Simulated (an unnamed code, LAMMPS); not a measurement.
# Settings and their price: glassy 65SnO2-35SiO2 (mol %) (60 atoms)

Density of this cell: 5.00 g/cm³. The cell holds 60 atoms: 13 Sn, 7 Si and 40 O. Its edges and angles: a = 9.248 Å, b = 9.248 Å, c = 9.248 Å, α = 90.0°, β = 90.0°, γ = 90.0°. 60 atoms (13 Sn, 7 Si, 40 O) placed at random at 4.63 g/cm³, melted at 4000 K for 10 ps at fixed volume with the Morse and Coulomb pair potential with partial charges (Pedone, Malavasi, Menziani, Cormack and Segre, J. Phys. Chem. B 110, 11780 (2006)). Quenched from 4000 K to 300 K at 10 K/ps and fixed volume, held 10 ps at zero pressure, then minimised at fixed cell.

Geometry: as in the input.

Reference run: Kohn-Sham DFT, PBE, PAW (set soft_2), plane waves (unnamed code), cutoff 420 eV, Γ point, fixed occupations.

```
r.m.s. force component                           : 0.775 eV/Å
pressure                                         : 6.678 GPa
gap (highest filled to lowest empty level) : 0.9539 eV
SCF cycles                                       : 10
time                                             : 3.6 s on 4 threads of AMD EPYC 9R45, shared host
```

Q: Estimate how much each variant changes the results, and its time and memory.
- support functions low
- k-mesh 2×2×2
- support functions medium
- cutoff 300 eV
- own harder PAW set (930 eV)
- cutoff 500 eV
- accuracy = "medium"

Each row is set against the plane-wave reference (Kohn-Sham DFT, PBE, PAW (set soft_2), plane waves; r.m.s. force component 0.775 eV/Å). Energies are set beside the reference only for runs with its functional, potentials and electron count. The program adds a Pulay correction for the finite basis to its stress, so pressure follows the cutoff otherwise than in a code without one. Times are for 4 threads of AMD EPYC 9R45, shared host. The reference's time includes grids, which some other runs skip.

| run | Δ force, r.m.s. (meV/Å) | share of r.m.s. force (%) | Δ energy (meV/atom) | Δ pressure (GPa) | Δ gap (eV) | cycles | time | host memory (GiB) |
| --- | --- | --- | --- | --- | --- | --- | --- | --- |
| reference | - | - | - | - | - | 10 | 3.6 s | 1.1 |
| support functions low | 2.14 | 0.276 | -6.18 | -0.0413 | 0.0011 | 12 | 49 s | 2.3 |
| k-mesh 2×2×2 | 22.0 | 2.84 | -7.30 | 0.124 | -0.0134 | 10 | 21 s | 4.8 |
| support functions medium | 2.10 | 0.271 | -6.18 | -0.0409 | 0.0011 | 14 | 54 s | 2.3 |
| cutoff 300 eV | 53.8 | 6.94 | 318 | 0.346 | -0.0401 | 10 | 2.2 s | 0.80 |
| own harder PAW set (930 eV) | 3.73 | 0.481 | - | -0.0775 | 0.0018 | 13 | 13 s | 3.1 |
| cutoff 500 eV | 1.70 | 0.220 | -4.46 | -0.0229 | 0.0014 | 10 | 4 s | 1.3 |
| accuracy = "medium" | 0 | 0 | 0 | 0 | 0 | 10 | 3.1 s | 1.0 |

Accuracy = "medium" had no effect here: forces stay within 0.002 meV/Å and the energy within 0.002 meV/atom. The change to own harder PAW set (930 eV) moves the forces by 3.7 meV/Å r.m.s. (0.48 %). Among numerical settings that move the forces the force difference runs from 1.7 meV/Å (cutoff 500 eV) to 54 meV/Å (cutoff 300 eV). The tighter setting k-mesh 2×2×2 moves forces by 2.8 %, so the reference isn't converged in that respect. At 60 atoms the fastest of the runs at a preset level, support functions low, takes roughly 14 times the time of plane waves (whose run also made extra analyses, so the like-for-like ratio is larger), in 12 SCF cycles against 10. Differences between support functions and plane waves include what basis error the plane-wave run still has. 

[Logs are printed without paths, hosts, clocks, repeated set-up lines and the standing remarks that a program may print on its own settings, such as how far it seeks lower states.]

[Hosts, paths, dates, database ids (printed as entryN), source tags and the programs' standing remarks are cut or masked in the printed files.]
